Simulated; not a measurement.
# Si_i (8-fold void) (+3) in a 72-atom cell of SiO2 (P3_221), part 3 of 3

Wanted: the geometry of Si_i (8-fold void) at charge +3 in SiO2 (P3_221), and the states that it brings. We take a cell of 72 host atoms with 1 Si put in.

Plane-wave PAW DFT, PBEsol, HSE06 and PBE0; relaxation and single points of a defect supercell at fixed charge in a uniform background.

So far. Step 2 (Relaxation, PBEsol): Among the atoms that came to bonding distance: O15–Si73 1.81 Å (from 2.39); O59–Si73 1.73 Å (from 2.28).

**4. Levels and charges at this geometry**

Level of this step: plane-wave PAW DFT, HSE06; single point of a supercell at fixed charge in a uniform background; PAW set soft_1.

This run also reports how far each state near the gap is spread, and the spin density at the nuclei.

qp3_M1.hyb/input.yaml

```yaml
crystal:
  checkpoint: "../qp3_M1.hrelax.run"
  host: checkpoint
total_charge: 3
basis:
  ecutwfc: 420
  xc_grid: 2
hamiltonian:
  xc: hse06
  pseudopotentials: { kind: paw, paw: { folder: soft_1 } }
kpoints:
  mp_grid: { grid: [1, 1, 1] }
magnetization:
  spin_polarized: true
  initial_magnetization: 1
  spin_locking: { lock_magnetization: hard }
scf:
  occupations: { method: fermi_dirac, width: 0.01 }
  max_iter: 100
output:
  forces: true
  charged_corrections:
    epsilon: [2.49, 2.49, 2.52]
    static_epsilon: [4.63, 4.63, 4.85]
    defect_position: [1.0, 0.17373, 0.416667]
  eigenvalues: true
  eigenstates: { localisation: true }
  populations: true
  efg: {}
  write_density: true
  write_potential: true
  volumetric_format: npy
checkpoint:
  read: "../qp3_M1.hrelax.run"
  write: "../qp3_M1.hyb.run"
  compress: false
  write_wavefunctions: false
  write_every: 100000
```

On the command line:

```bash
$ dft run input.yaml --threads 8 --pin off --max-ram 18841MiB --backend cpu --events-out ev --progress --plain --runs-dir out
```

Numbers of over 12 decimals in the logs are rounded to 6 here.

Log:

```text
[...]
Warning: checkpoint.read: where the exact-exchange loop starts from the saved orbitals it accepts no state on its first cycle, because this run fills its levels by another recipe than the state's run did (scf.occupations, or the total moment that [...]
[...]
Crystal: 73 atoms, lattice volume = 923.038 Å³
Basis set: ecut = 420 eV, 18049 PW (Γ), exchange–correlation on 144×144×150 points (8 copies of the dense FFT grid, shifted against one another)
Bands: 266, of which v1, the nominal top of the filled ones, is band 193 counted from 1 (192 counted from 0)
Symmetry: 1 space group operations
[...]
k-points: 1
[...]
Stability of the state it starts from, as read at its close in the collinear treatment: not read, because the functional holds exact exchange (a hybrid, or Hartree-Fock), whose exchange loop this test does not read (fock_operator); its run was given moments
[...]
atom  73  Si V_zz =    +4.243699   η = 0.1448   by run symmetry: allowed
[...]
F Makov-Payne    = n/a  (the rows are of the electrons' constant alone; dft place-levels tells what screens the charge)
[...]
--- Band table (eV) ---
[...]
--- Löwdin populations: 73 sites ---
  site symbol       q [e]    m [muB]
     0     Si      2.1946    -0.0041
     1     Si      2.1816    -0.0000
  [... 1 atom left out ...]
     3      O      6.7676     0.0342
     4      O      6.7478     0.0018
  [... 1 atom left out ...]
     6      O      6.6906     0.0462
  [... 3 atoms left out ...]
    10     Si      2.1764     0.0024
  [... 3 atoms left out ...]
    14      O      6.6871     0.0545
  [... 23 atoms left out ...]
    38     Si      2.1949    -0.0019
  [... 5 atoms left out ...]
    44      O      6.7490     0.0551
  [... 7 atoms left out ...]
    52      O      6.7671     0.0153
  [... 5 atoms left out ...]
    58      O      6.6842     0.0535
  [... 13 atoms left out ...]
    72     Si      2.5661     0.6897
  spilling = 0.013841 (of n_electrons = 385.000000)
[key lines of the parts left out:]
Magnetization: 1.0000 μB (193.0000 up, 192.0000 down)
Free energy (F): -43232.995784 eV
Fermi energy:    4.360837 (↑ 5.608389, ↓ 3.659604) eV
```

Elapsed: 94 s, on 8 threads of Arm Neoverse V2, shared host; peak memory 2.5 GiB; 12 min of CPU time.

From eigenstates.tsv, first k-point; energies on the run's zero. The participation number counts the atoms that a state is spread over, of 73; bands count from 0.

```
spin  band  energy (eV)  occupation  participation  largest share on  share
down   186        1.215        1.00           25.2               O31   0.09
down   187        1.248        1.00           30.5               O62   0.06
down   188        1.372        1.00           17.6               O32   0.11
down   189        1.388        1.00           22.1               O62   0.11
down   190        1.409        1.00           23.6                O8   0.08
down   191        1.463        1.00           16.9               O16   0.10
down   192        5.856        0.00            3.8              Si73   0.49
down   193        8.598        0.00           14.2              Si73   0.21
down   194        9.475        0.00            7.6              Si73   0.32
down   195        9.633        0.00           19.2              Si73   0.19
down   196       10.066        0.00           22.1              Si11   0.10
  up   187        1.247        1.00           30.3               O62   0.06
  up   188        1.370        1.00           17.6               O32   0.11
  up   189        1.387        1.00           21.9               O62   0.11
  up   190        1.408        1.00           23.6                O8   0.08
  up   191        1.462        1.00           16.8               O16   0.10
  up   192        2.865        1.00            3.7              Si73   0.49
  up   193        8.351        0.00           13.0              Si73   0.22
  up   194        8.818        0.00            5.2              Si73   0.40
  up   195        9.449        0.00           15.3              Si73   0.21
  up   196        9.827        0.00           21.8              Si73   0.14
  up   197       10.555        0.00           12.8              Si11   0.17
```

Under HSE06 at the zone centre alone, the highest filled state is spin up, spread over 4 of 73 atoms, and the lowest empty one, 2.99 eV above it, is spin down, spread over 4 of 73 atoms.

Löwdin populations of the atoms near the centre, and their excess over far atoms of the same element, which can also hold differences between inequivalent host sites (the log counts sites from 0):

```
atom  distance from the centre (Å)  electrons  excess
Si73                          0.72      2.566   0.384
 O15                          1.93      6.687  -0.087
 O59                          2.06      6.684  -0.090
  O7                          2.15      6.691  -0.084
  O4                          2.25      6.768  -0.007
 O53                          2.31      6.767  -0.007
 O45                          2.38      6.749  -0.025
Si39                          2.59      2.195   0.013
```

The largest moments in the atoms' spheres: Si73 0.15, O59 0.05, O45 0.05, O15 0.05, O7 0.05, O4 0.04 μB.

Isotropic hyperfine couplings from the contact spin densities (Fermi contact term with core polarisation, no dipolar part), the largest:

```
atom  isotope  distance from the centre (Å)  contact spin density (e/Å³)  A (MHz)
Si73     29Si                          0.72                         15.1  -1985.0
 O59      17O                          2.06                         1.02    -91.3
  O7      17O                          2.15                        0.778    -69.9
 O15      17O                          1.93                        0.503    -45.2
  O4      17O                          2.25                        0.358    -32.2
 O45      17O                          2.38                        0.344    -30.9
Si65     29Si                          3.67                        0.138    -18.1
 O53      17O                          2.31                        0.170    -15.3
Si39     29Si                          2.59                      -0.0439      5.8
 Si3     29Si                          3.73                       0.0329     -4.3
```

Spin density in the ab plane at fractional z = 0.417, through the centre, with atoms of O and Si within 0.45 Å of it.

Ten even steps from '_' (0.00 e/Å³) to '@' (0.32 e/Å³), each cell a mean:
```
______________________________________________--==..____
______________________________________________..________
____________________________________________..__________
________________________________________________________
________________________________________________________
________________________________________________________
________________________________________________________
________________________________________________________
________________________________________________________
________________________________________________________
________________________________________________________
________________________________________________________
________________________________________________________
________________________________________________________
________________________________________________________
________________________________________________________
________________________________________________________
..::::..______________________________________________..
****==::____________________________________________..--
@@##--____________________________________________..==%%
++::____::....__________________________________..--##%%
..______::....__________________________________..--==::
________________________________________________________
________________________________________________..______
```
Columns run along a (9.9 Å), rows up along b (9.9 Å). Atoms in or near the plane, at fractional coordinates: O at (0.30, 0.42), O at (0.18, 0.12), O at (0.28, 0.92), O at (0.21, 0.63), O at (0.78, 0.42), O at (0.70, 0.12), O at (0.83, 0.94), O at (0.71, 0.64), Si at (0.01, 0.11).

Electrostatic potential energy in the ab plane at fractional z = 0.417, through the centre, with atoms of O and Si within 0.45 Å of it. With pseudopotentials it is smooth inside the atoms' cores, unlike the true potential.

Ten even steps from '_' (-35 eV) to '@' (11 eV), each cell a mean:
```
%%%%%%%%%%##**==..::##@@@@@@@@@@@@@@%%####**::____--####
@@@@@@%%%%##==____::%%@@@@@@@@@@@@%%%%%%##==____..**%%%%
@@@@@@@@%%%%--__..**@@@@@@@@@@@@@@@@%%%%%%++..--##%%@@@@
@@@@@@@@@@%%**++##%%%%@@@@@@@@@@@@@@@@%%%%######%%%%@@@@
@@@@@@@@@@%%%%######%%@@@@@@@@@@@@@@@@%%%%######%%@@@@@@
@@@@@@@@@@%%##**##%%@@@@@@@@@@@@@@@@@@%%##****##%%@@@@@@
@@@@@@@@%%%%**++##%%@@@@@@@@@@@@@@@@@@##++++##%%@@@@@@@@
@@@@@@@@%%==....**@@@@@@@@@@@@@@@@@@%%--__..**@@@@@@@@@@
@@@@@@@@**____..##@@@@@@@@@@@@@@@@@@++____::##@@@@@@@@@@
@@@@@@@@==....++%%%%@@@@@@@@@@@@@@@@==..::**%%%%@@@@@@@@
@@@@@@@@##**######%%@@@@@@@@@@@@@@@@%%########%%@@@@@@@@
@@@@@@@@%%##****##**%%@@@@@@@@@@@@@@%%##**####%%@@@@@@@@
@@@@@@@@%%##**++....==@@@@@@@@@@@@@@%%##**==..::%%@@@@@@
@@@@@@@@%%##**..____++@@@@@@@@@@@@@@%%%%==____::%%@@@@@@
@@@@@@@@%%%%++..__--%%@@@@@@@@@@@@@@@@##::__..**@@@@@@@@
@@@@@@@@@@%%##++**##%%%%@@@@@@@@@@@@@@%%++==**%%%%@@@@@@
@@@@@@@@%%%%####**####%%@@@@@@@@@@@@@@%%##**####%%@@@@@@
@@%%%%%%%%####****##%%@@@@@@@@@@@@@@%%##**++**%%@@@@@@@@
##****######****##%%%%@@@@@@@@@@@@@@%%##****##%%@@@@@@%%
::..::++**--::++%%%%@@@@@@@@@@@@@@@@%%==..--%%@@@@%%%%++
::....==..____++%%%%@@@@@@@@@@@@@@%%--____--%%%%%%##==..
==..--::____::##%%%%@@@@@@@@@@@@@@##..__..**%%%%%%**..::
__--**==::==######%%@@@@@@@@@@@@@@%%====######%%##++..__
++##%%%%%%##########@@@@@@@@@@@@@@@@%%########==::======
```
Columns run along a (9.9 Å; values clipped at the 3rd and 97th percentile), rows up along b (9.9 Å). Atoms in or near the plane, at fractional coordinates: O at (0.30, 0.42), O at (0.18, 0.12), O at (0.28, 0.92), O at (0.21, 0.63), O at (0.78, 0.42), O at (0.70, 0.12), O at (0.83, 0.94), O at (0.71, 0.64), Si at (0.01, 0.11).

Valence density in the ab plane at fractional z = 0.417, through the centre, with atoms of O and Si within 0.45 Å of it. It is the smooth field of the valence electrons, not physical close to the nuclei.

Ten even steps from '0' (0.0 e/Å³) to '9' (6.7 e/Å³), each cell a mean:
```
0000000244100000000001387200
0000002694100000000002695100
0000003651000000000001431000
0000001210000000000000100000
0000000000000000000000000000
0000000000000000000000000000
0000001110000000000012100000
0000025410000000000354100000
0000269510000000002784100000
0000265200000000002531000000
0000111000000000001100000000
0000000001100000000000110000
0000000145200000000012431000
0000001497200000000027941000
0000001463000000000147510000
0000001110000000000022100000
0000000000000000000000000000
0000000000000000000000000000
0000001000000000000011000000
0000133100000000000242100000
0001596100000000003873000000
0013783000000000015841000000
0012320000000000012210000000
0000000011000000000000022210
```
Columns run along a (9.9 Å), rows up along b (9.9 Å). Atoms in or near the plane, at fractional coordinates: O at (0.30, 0.42), O at (0.18, 0.12), O at (0.28, 0.92), O at (0.21, 0.63), O at (0.78, 0.42), O at (0.70, 0.12), O at (0.83, 0.94), O at (0.71, 0.64), Si at (0.01, 0.11).

**5. Single point**

The energy is taken again at one point at (¼, ¼, ¼), on the same structure.

The sampling is now one point at (¼, ¼, ¼).

qp3_M1.hybq/input.yaml, as its differences from qp3_M1.hyb/input.yaml of step 4:

```diff
@@ -11,3 +11,3 @@
 kpoints:
-  mp_grid: { grid: [1, 1, 1] }
+  mp_grid: { grid: [1, 1, 1], shift: [0.25, 0.25, 0.25] }
 magnetization:
@@ -26,11 +26,5 @@
   eigenvalues: true
-  eigenstates: { localisation: true }
-  populations: true
-  efg: {}
-  write_density: true
-  write_potential: true
-  volumetric_format: npy
 checkpoint:
   read: "../qp3_M1.hrelax.run"
-  write: "../qp3_M1.hyb.run"
+  write: "../qp3_M1.hybq.run"
   compress: false
```

Log:

```text
[...]
Warning: kpoints.mp_grid.shift: disabling space-group detection — at a shift other than 0 and half a step a hybrid functional's run that is held to the crystal's symmetry can end above its lowest state, and by default nothing tells of it, so the full k-mesh [...]
[...]
Crystal: 73 atoms, lattice volume = 923.038 Å³
Basis set: ecut = 420 eV, 18049 PW (Γ), exchange–correlation on 144×144×150 points (8 copies of the dense FFT grid, shifted against one another)
Bands: 266, of which v1, the nominal top of the filled ones, is band 193 counted from 1 (192 counted from 0)
Symmetry: 1 space group operations
k-points: 1
[...]
Frozen-core exchange: fock
[...]
Fermi energy:    4.392168 (↑ 5.718310, ↓ 3.663922) eV
[...]
--- Forces (eV/Å), atoms counted from 1 ---
  atom   1  Si     0.00468456     0.00495828    -0.00570884
  atom   2  Si    -0.00054510    -0.00036466     0.00314090
  [... 1 atom left out ...]
  atom   4  O      0.00442523    -0.01096559    -0.00695851
  atom   5  O     -0.00953119     0.00364232     0.00681912
  [... 1 atom left out ...]
  atom   7  O      0.00012007    -0.00209940    -0.00126760
  [... 3 atoms left out ...]
  atom  11  Si     0.00787905    -0.00663411    -0.01812328
  [... 3 atoms left out ...]
  atom  15  O     -0.00192561     0.00350839     0.01627356
  [... 23 atoms left out ...]
  atom  39  Si     0.00033685     0.00232571     0.00058755
  [... 5 atoms left out ...]
  atom  45  O     -0.01256380     0.00627355    -0.00035367
  [... 7 atoms left out ...]
  atom  53  O     -0.00062189    -0.01318078    -0.00735261
  [... 5 atoms left out ...]
  atom  59  O     -0.01246790     0.00118035     0.00284357
  [... 13 atoms left out ...]
  atom  73  Si     0.00481367    -0.00538168    -0.00118736
  max |Σ_I F_I| component: 3.02e-4 eV/Å
[...]
--- Band table (eV) ---
[...]
[key lines of the parts left out:]
Magnetization: 1.0000 μB (193.0000 up, 192.0000 down)
Free energy (F): -43233.030111 eV
```

The job ended after 5.1 min (8 threads; peak memory 4.1 GiB).

Under HSE06 at one point at (¼, ¼, ¼) the largest force component on this structure is 0.02 eV/Å. Filled and empty levels lie 3.02 eV apart.

The largest moments in the atoms' spheres: Si73 0.15, O59 0.05, O45 0.05, O15 0.05, O7 0.05, O4 0.04 μB.

**6. Single point, PBE0**

PBE0 on the same structure is run to see how far the result rests on the functional; the sampling changes too, to the zone centre alone, so differences hold both changes.

The sampling is now the zone centre alone.

qp3_M1.hyb2/input.yaml, as its differences from qp3_M1.hybq/input.yaml of step 5:

```diff
@@ -8,6 +8,6 @@
 hamiltonian:
-  xc: hse06
+  xc: pbe0
   pseudopotentials: { kind: paw, paw: { folder: soft_1 } }
 kpoints:
-  mp_grid: { grid: [1, 1, 1], shift: [0.25, 0.25, 0.25] }
+  mp_grid: { grid: [1, 1, 1] }
 magnetization:
@@ -28,3 +28,3 @@
   read: "../qp3_M1.hrelax.run"
-  write: "../qp3_M1.hybq.run"
+  write: "../qp3_M1.hyb2.run"
   compress: false
```

Log:

```text
[...]
Warning: checkpoint.read: hamiltonian.xc differs: saved hse06, current pbe0; the SCF iterates under this deck's functional from the saved state
[...]
Crystal: 73 atoms, lattice volume = 923.038 Å³
Basis set: ecut = 420 eV, 18049 PW (Γ), exchange–correlation on 144×144×150 points (8 copies of the dense FFT grid, shifted against one another)
Bands: 266, of which v1, the nominal top of the filled ones, is band 193 counted from 1 (192 counted from 0)
Symmetry: 1 space group operations
[...]
k-points: 1
[...]
Frozen-core exchange: fock
[...]
SCF iter   1: F=—  HF=-43241.583771 eV  |F-HF|=—  |Δ(HF+E_count)|=         —  Δρ=2.34e-4 (↑2.28e-4 ↓2.34e-4)  dr2=1.44e-3  dr2_m=1.17e-5  M=1.000 μB ∫|m|=1.083 μB  β_m=0.30  ethr=1.13e-8  ⟨swp⟩=11.5  Hψ=3533  notcnv=0
[...]
Fermi energy:    4.348319 (↑ 5.592376, ↓ 3.644581) eV
[...]
--- Forces (eV/Å), atoms counted from 1 ---
  atom   1  Si     0.00464559     0.00650150    -0.01430703
  atom   2  Si     0.00069954    -0.00054879     0.00233372
  [... 1 atom left out ...]
  atom   4  O     -0.00005354     0.00054801    -0.00387375
  atom   5  O     -0.00489978    -0.00966451     0.00683408
  [... 1 atom left out ...]
  atom   7  O     -0.01842748     0.00124026     0.00439966
  [... 3 atoms left out ...]
  atom  11  Si     0.02108885     0.00556709    -0.01152534
  [... 3 atoms left out ...]
  atom  15  O     -0.00488858    -0.00360687     0.00352033
  [... 23 atoms left out ...]
  atom  39  Si    -0.01845386    -0.00779553    -0.01407137
  [... 5 atoms left out ...]
  atom  45  O     -0.00255169     0.00393778     0.01296373
  [... 7 atoms left out ...]
  atom  53  O      0.00095738    -0.01017919    -0.00186957
  [... 5 atoms left out ...]
  atom  59  O     -0.00231162     0.02270032    -0.00379250
  [... 13 atoms left out ...]
  atom  73  Si     0.01461608    -0.01464460     0.00520378
  max |Σ_I F_I| component: 2.99e-4 eV/Å
[...]
--- Band table (eV) ---
[...]
[key lines of the parts left out:]
Magnetization: 1.0000 μB (193.0000 up, 192.0000 down)
Free energy (F): -43241.591731 eV
```

Run time: 95 s. Hardware: 8 threads; peak memory 2.5 GiB.

Under PBE0 at the zone centre alone the largest force component on this structure is 0.02 eV/Å. Filled and empty levels lie 3.77 eV apart, against 2.99 eV under HSE06 at the same k-points.

The largest moments in the atoms' spheres: Si73 0.15, O59 0.05, O45 0.05, O15 0.05, O7 0.05, O4 0.04 μB.

**7. What came out**

* charge: +3
* total moment: 1.00 μB, locked in the input
* energy gained in the first finished relaxation of this state as set up: 5.70 eV, from the start as set up
* largest displacement from the places given at the start (HSE06): 0.73 Å, counted against the far atoms
* neighbours of Si73 (HSE06): O 1.68, O 1.73, O 1.76, Si 2.49, O 2.57, Si 2.70, O 2.76 Å
* highest filled state at the first k-point: spin up, spread over 4 of 73 atoms
* lowest empty state at the first k-point: 2.99 eV above it, spin down, spread over 4 of 73 atoms
* largest moment in an atom's sphere: 0.15 μB on Si73, 0.7 Å from the centre
* largest contact hyperfine coupling: -1985 MHz (29Si, Si73)
* largest moment in an atom's sphere: 0.15 μB on Si73, 0.7 Å from the centre
* largest moment in an atom's sphere: 0.15 μB on Si73, 0.7 Å from the centre

What this shows: At charge +3 the cell relaxes by 5.70 eV from its start (a figure that depends in part on that start) in its first finished relaxation; after the last one (HSE06) atoms stand up to 0.73 Å from the places given at the start; at the first k-point the highest filled state is spread over 4 of 73 atoms and the lowest empty one lies 2.99 eV above it. The energy fell by 5.703 eV from the randomly displaced start; against the sites as typed, Si73 ends farthest off, by 0.55 Å, once the mean shift is taken out. Atoms in the farther half of the cell moved by 0.10 Å (median): the host may distort by itself, the coarse k-points may move its atoms, or the cell is too small for the defect's strain, so these moves and energies may not be those of an isolated defect. Under HSE06, first to last step the energy falls by 0.282 eV; the largest move, 0.32 Å, is that of O53. What this leaves open: sampling at the zone centre alone can move energies of charged and open-shell states by tenths of an eV or more in cells of this size; the structures are those of HSE06.

[Logs are printed without paths, hosts, clocks, repeated set-up lines and the standing remarks that a program may print on its own settings, such as how far it seeks lower states.]

[Hosts, paths, dates, database ids (printed as entryN), source tags and the programs' standing remarks are cut or masked in the printed files.]

[A defect's name tells the site on which it was built; relaxed atoms can leave that site.]

[For some hosts the program warned that the k-mesh of the response run may be too coarse for force constants and the static dielectric constant; such warnings are not shown here.]
